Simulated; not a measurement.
# TaC (Fm-3m): from the cell to its phonons, part 2 of 2

Aim: the phonons of TaC (Fm-3m) at a cell relaxed beforehand at this level. After the zone centre comes a 4×4×4 q mesh on a 16×16×16 k mesh.

DFT PBEsol, scalar-relativistic, plane waves, PAW; PAW set soft_1.

So far. Step 2 (Linear response at the zone centre): Before it was imposed, the acoustic sum rule was missed by 1.8e-4 eV/Å². Small misses are needed for a sound result but don't prove that mesh and cutoff are converged. The lowest optical mode is real, 565 cm⁻¹.

The database entry behind the starting cell differs from later determinations by our own check (0.1 to 0.3 % short, probably kX units), so it need not match the best structure at ambient conditions.

**3. Response at finite wavevector (continued)**

Tetrahedra on a 24×24×24 mesh, mean over bins of 10 cm-1. Interpolated from a 4×4×4 q mesh. The phonon density of states by wavenumber; read off at these points:

| wavenumber (cm⁻¹) | phonon density of states (1/cm⁻¹/cell) |
| --- | --- |
| 5 | 0 |
| 25 | 1.2e-4 |
| 45 | 4.9e-4 |
| 65 | 0.00121 |
| 75 | 0.00182 |
| 95 | 0.00447 |
| 115 | 0.0331 |
| 135 | 0.0324 |
| 155 | 0.0401 |
| 165 | 0.0736 |
| 175 | 0.0234 |
| 195 | 0 |
| 215 | 0 |
| 225 | 0 |
| 245 | 0 |
| 265 | 0 |
| 285 | 0 |
| 305 | 0 |
| 325 | 0 |
| 345 | 0 |
| 355 | 0 |
| 375 | 0 |
| 395 | 0 |
| 415 | 0 |
| 435 | 0 |
| 455 | 0 |
| 475 | 0 |
| 485 | 0 |
| 505 | 0 |
| 525 | 0 |
| 545 | 0 |
| 565 | 0.00147 |
| 585 | 0.0193 |
| 605 | 0.0417 |
| 625 | 0.0424 |
| 635 | 0.0369 |
| 655 | 0.0174 |
| 665 | 0.0252 |
| 675 | 0.0163 |
| 695 | 0.00115 |

The partial phonon density of states has structure finer than the step of the table below, so its rows give means over 20 cm⁻¹, whole bins alone (the curve runs from -10 to 727 cm⁻¹). Peaks (cm⁻¹: height): C 629.7: 0.0428, 666.8: 0.0230; Ta 166.2: 0.0622.

Phonopy on the run's constants, 21x21x21 mesh, Gaussian sigma 5.3 cm-1. Interpolated from a 4×4×4 q mesh. The partial phonon density of states by wavenumber; means over each step; values in 1/cm⁻¹/cell:

| wavenumber (cm⁻¹) | C | Ta |
| --- | --- | --- |
| 0 | 0 | 1.3e-5 |
| 20 | 4.9e-6 | 9.6e-5 |
| 40 | 2.2e-5 | 3.8e-4 |
| 60 | 5.4e-5 | 9.6e-4 |
| 80 | 1.1e-4 | 0.00233 |
| 100 | 2.1e-4 | 0.0140 |
| 120 | 3.0e-4 | 0.0307 |
| 140 | 3.3e-4 | 0.0325 |
| 160 | 4.7e-4 | 0.0509 |
| 180 | 1.4e-4 | 0.0164 |
| 200 | 0 | 1.9e-5 |
| 220 | 0 | 0 |
| 240 | 0 | 0 |
| 260 | 0 | 0 |
| 280 | 0 | 0 |
| 300 | 0 | 0 |
| 320 | 0 | 0 |
| 340 | 0 | 0 |
| 360 | 0 | 0 |
| 380 | 0 | 0 |
| 400 | 0 | 0 |
| 420 | 0 | 0 |
| 440 | 0 | 0 |
| 460 | 0 | 0 |
| 480 | 0 | 0 |
| 500 | 0 | 0 |
| 520 | 0 | 0 |
| 540 | 9.3e-7 | 0 |
| 560 | 0.00151 | 8.5e-5 |
| 580 | 0.0144 | 5.3e-4 |
| 600 | 0.0321 | 5.7e-4 |
| 620 | 0.0409 | 3.3e-4 |
| 640 | 0.0267 | 9.2e-5 |
| 660 | 0.0199 | 4.1e-5 |
| 680 | 0.0118 | 1.1e-5 |
| 700 | 9.8e-4 | 0 |

Second derivatives of the energy by pair, one row for each kind of neighbour of each atom listed. Each entry sums the pair over the periodic images of the supercell that the q mesh stands for, and in a polar crystal it holds the long-range dipole part too. Force constants by pair, by row:

| atom | neighbour | distance (Å) | third of the trace (eV/Å²) | along the pair's line (eV/Å²) |
| --- | --- | --- | --- | --- |
| Ta1 | itself | 0 | 16.27 | – |
| Ta1 | C | 2.22 | -1.828 | -4.171 |
| Ta1 | Ta | 3.139 | -0.2507 | -1.443 |
| Ta1 | C | 3.845 | -0.1375 | -0.2683 |
| Ta1 | Ta | 4.44 | 0.839 | 1.94 |
| Ta1 | C | 4.964 | -0.0861 | -0.1861 |
| Ta1 | Ta | 5.437 | -0.0848 | -0.1832 |
| Ta1 | Ta | 6.278 | -0.225 | -0.5494 |
| Ta1 | C | 6.659 | 0.0483 | 0.085 |
| C2 | itself | 0 | 17.13 | – |
| C2 | Ta | 2.22 | -1.828 | -4.171 |
| C2 | C | 3.139 | -0.1271 | -0.4833 |
| C2 | Ta | 3.845 | -0.1375 | -0.2683 |
| C2 | C | 4.44 | -0.2894 | -0.9626 |
| C2 | Ta | 4.964 | -0.0861 | -0.1861 |
| C2 | C | 5.437 | -0.0259 | -0.0849 |
| C2 | C | 6.278 | 0.0505 | 0.0139 |
| C2 | Ta | 6.659 | -0.02 | -0.069 |

Harmonic thermodynamic functions per atom, from the density of states. Interpolated from a 4×4×4 q mesh. Thermodynamic functions, by row:

| T (K) | F_vib (meV/atom) | S (J/mol-atom/K) | C_V (J/mol-atom/K) |
| --- | --- | --- | --- |
| 0 | 71.3 | 0 | 0 |
| 50 | 71.14 | 1.321 | 3.823 |
| 100 | 69.31 | 5.833 | 9.028 |
| 200 | 58.98 | 13.79 | 14.31 |
| 300 | 41.18 | 20.39 | 18.19 |
| 400 | 17.07 | 25.97 | 20.52 |
| 500 | -12.36 | 30.7 | 21.88 |
| 600 | -46.34 | 34.77 | 22.72 |
| 700 | -84.26 | 38.32 | 23.27 |
| 800 | -125.6 | 41.45 | 23.64 |
| 900 | -170.1 | 44.25 | 23.9 |
| 1000 | -217.3 | 46.78 | 24.09 |

Harmonic mean-square displacement, third of the trace. Interpolated from a 4×4×4 q mesh. Mean square displacements, by row:

| T (K) | Ta1 U_eq (Å²) | C2 U_eq (Å²) |
| --- | --- | --- |
| 0 | 6.80e-4 | 0.00235 |
| 100 | 9.50e-4 | 0.00244 |
| 300 | 0.00229 | 0.003 |
| 600 | 0.00447 | 0.00458 |

Symmetry leaves 8 wavevectors to solve. The lowest mode among them, the acoustic zeros apart, lies at q = (0, 0, -0.5) and is real, 98.8 cm⁻¹.

**4. Another isotope**

An isotope changes the mass and not the force constants, so no new electronic calculation is needed; the shifts show which modes move this element.

The same force constants with the mass of C changed from 12.011 to 13.003 u (phonopy, no LO-TO term). Both lists are sorted by frequency; levels can cross, so a row need not hold one and the same mode. Modes under 3 cm⁻¹ are left out. Isotope shifts, by row:

| q | rank | natural mass (cm⁻¹) | changed mass (cm⁻¹) |
| --- | --- | --- | --- |
| 0 0 0 | 4 | 564.9 | 544.3 |
| 0 0 0 | 5 | 564.9 | 544.3 |
| 0 0 0 | 6 | 564.9 | 544.3 |
| 0 0 0.25 | 1 | 108.5 | 108.4 |
| 0 0 0.25 | 2 | 108.5 | 108.4 |
| 0 0 0.25 | 3 | 167.9 | 167.8 |
| 0 0 0.25 | 4 | 601.3 | 578.4 |
| 0 0 0.25 | 5 | 601.3 | 578.4 |
| 0 0 0.25 | 6 | 649.6 | 624.7 |
| 0 0 -0.5 | 1 | 98.83 | 98.83 |
| 0 0 -0.5 | 2 | 98.83 | 98.83 |
| 0 0 -0.5 | 3 | 153.1 | 153.1 |
| 0 0 -0.5 | 4 | 637 | 612.2 |
| 0 0 -0.5 | 5 | 637 | 612.2 |
| 0 0 -0.5 | 6 | 696.6 | 669.5 |
| 0 0.25 0.25 | 1 | 117.8 | 117.6 |
| 0 0.25 0.25 | 2 | 117.8 | 117.6 |
| 0 0.25 0.25 | 3 | 154.7 | 154.7 |
| 0 0.25 0.25 | 4 | 578.1 | 556.5 |
| 0 0.25 0.25 | 5 | 578.1 | 556.5 |
| 0 0.25 0.25 | 6 | 667.5 | 641.5 |

A mode of this element alone would shift by -3.89 %. The highest zone-centre frequency without the field goes from 564.9 to 544.3 cm⁻¹ (-3.6 %). The product of the frequency ratios over all optical modes at Γ is 0.895; the product rule, (m/m′)^(3k/2) (M′/M)^(3/2) with k = 1 such atoms and M the mass of the cell, gives 0.895.

**5. Results**

```json
{"space group (within 0.01 Å)": "Fm-3m", "volume per atom": "10.9 Å³", "electronic character": "no gap on this mesh", "highest optical mode at the zone centre (no LO-TO term)": "565 cm⁻¹", "lowest optical zone-centre mode": "565 cm⁻¹", "lowest mode on the q mesh (acoustic modes at Γ apart)": "98.8 cm⁻¹", "highest frequency on the path or at a solved wavevector": "697 cm⁻¹", "zero-point energy per atom": "71.3 meV", "heat capacity at 300 K": "18.2 J/(mol atoms K)", "vibrational entropy at 300 K": "20.4 J/(mol atoms K)", "Debye temperature (second moment)": "843 K", "imaginary modes on the 4×4×4 q mesh": "none"}
```

The structure is a minimum as far as tested: no mode is imaginary at the 8 irreducible wavevectors of the 4×4×4 mesh, and the softest away from the acoustic zeros lies at 99 cm⁻¹. The optical modes at Γ form one degenerate level at 565 cm⁻¹. The highest mode in this list at Γ, 564.9 cm⁻¹, is mostly motion of C (94 % of the kinetic energy). On the path and the mesh, the widest gap between branches runs from 178 to 565 cm⁻¹. With no gap, or one that is small against the smearing, the frequencies hang on the k mesh and the smearing, most of all near Kohn anomalies. The phonon runs are without spin polarisation, although the cell has an odd electron count. Spin-orbit coupling is left out, which can matter for the heavy elements here. The PAW files were made for PBE and serve the other functionals too. These are harmonic frequencies at zero temperature: anharmonic shifts, linewidths and thermal expansion are left out.

The run (DFPT phonons, PBEsol, TaC, 2 atoms, k-mesh 16×16×16, cutoff 420 eV, q-mesh 4×4×4) took 4.1 min on 4 threads of Intel Xeon Platinum 8375C at 2.90GHz (Ice Lake), shared host.

[Logs are printed without paths, hosts, clocks, repeated set-up lines and the standing remarks that a program may print on its own settings, such as how far it seeks lower states.]

[Hosts, paths, dates, database ids (printed as entryN), source tags and the programs' standing remarks are cut or masked in the printed files.]
